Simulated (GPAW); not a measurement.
The S K edge of atom 2 in TaS2 (R-3m), with 3 Ta at 2.45 Å (pyramidal, site symmetry 3m), was computed in 2 ways: excited-electron core hole (neutral cell) and no core hole. Program and functional: GPAW, LDA, without spin-orbit coupling, Gaussian full width 0.9 eV up to 4 eV, rising linearly to 3.5 eV at 25 eV; cells of 3 and 12 atoms (the run without a hole in the smaller).

Each run is counted from its own lowest empty level or Fermi level and scaled to a mean of 1 over its first 20 eV.

```csv
E (eV),run 1,run 2
-2.0,0.00,0.00
-1.4,0.00,0.00
-0.8,0.02,0.02
-0.2,0.28,0.29
0.4,0.92,0.88
1.0,1.11,1.22
1.6,0.88,1.13
2.2,0.67,0.83
2.8,0.88,0.58
3.4,1.64,0.91
4.0,1.27,1.62
4.6,1.03,1.22
5.2,0.94,0.82
5.8,1.01,0.73
6.4,1.22,1.00
7.0,1.02,1.20
7.6,0.92,1.05
8.2,1.10,0.97
8.8,1.25,1.10
9.4,1.31,1.23
10.0,1.33,1.31
10.6,1.35,1.35
11.2,1.32,1.36
11.8,1.17,1.32
12.4,0.95,1.20
13.0,0.77,1.01
13.6,0.69,0.86
14.2,0.67,0.75
14.8,0.71,0.71
15.4,0.79,0.73
16.0,0.87,0.80
16.6,0.91,0.87
17.2,0.89,0.90
17.8,0.87,0.88
18.4,0.85,0.84
19.0,0.86,0.83
19.6,0.89,0.85
20.2,0.91,0.87
20.8,0.93,0.89
21.4,0.95,0.90
22.0,0.95,0.91
22.6,0.92,0.90
23.2,0.87,0.87
23.8,0.81,0.83
24.4,0.74,0.77
25.0,0.70,0.71
25.6,0.68,0.67
26.2,0.68,0.64
26.8,0.70,0.63
27.4,0.73,0.64
28.0,0.76,0.65
28.6,0.79,0.68
29.2,0.83,0.70
29.8,0.87,0.72
30.4,0.92,0.74
31.0,0.97,0.77
31.6,1.02,0.81
```

The database entry behind the starting cell has ideal inner coordinates that were not refined, so it need not match the best structure at ambient conditions.

**Question.** Which run is which?

Run 1: excited-electron core hole (neutral cell) (area from −2 to 6 eV 6.3, main maxima 0.9 eV (1.13), 3.5 eV (1.68), 6.4 eV (1.22) and 10.7 eV (1.35)). Run 2: no core hole (area from −2 to 6 eV 6.1, main maxima 1.2 eV (1.25), 4.1 eV (1.63), 7.0 eV (1.20) and 11.2 eV (1.36)). With each curve scaled to its own mean, the area from −2 to 6 eV with the hole is 6.3 against 6.1, and the centre of weight from −1 to 20 eV moves by -0.1 eV (first and strongest maxima below 20 eV: 1.2 eV (1.25), 4.1 eV (1.63) and 11.2 eV (1.36) without the hole, 0.9 eV (1.13), 3.5 eV (1.68), 6.4 eV (1.22) and 10.7 eV (1.35) with it); the shape changes all the same, by 18 % r.m.s.

What the underlying runs cost (GPAW, LDA, TaS2, cutoff 430 eV), all on 4 MPI ranks of Arm Neoverse V2, shared host:

| run | atoms | k-mesh | spectrum's k-mesh | empty bands | core hole | wall time |
| --- | --- | --- | --- | --- | --- | --- |
| SCF | 3 | 9×9×9 | – | – | – | 39 s |
| core-level spectrum | 3 | 12×12×12 | 11×11×11 | 43 | – | 7.9 min |
| core-level spectrum | 12 | 5×5×5 | 6×6×6 | 161 | XCH | 11 min |

[Banner, clock and machine lines of the logs are left out without a mark of their own.]

[Logs are printed without paths, hosts, clocks, repeated set-up lines and the standing remarks that a program may print on its own settings, such as how far it seeks lower states.]

[Hosts, paths, dates, database ids (printed as entryN), source tags and the programs' standing remarks are cut or masked in the printed files.]

[Lists of maxima count a maximum above −3 eV only where it reaches 4 % of the highest in the window and stands out from its surroundings by 2 % of it (1.5 % where it reaches 55 %); shoulders and weaker maxima are passed over, and of the rest the first, up to two pre-edge ones and the few strongest are named.]
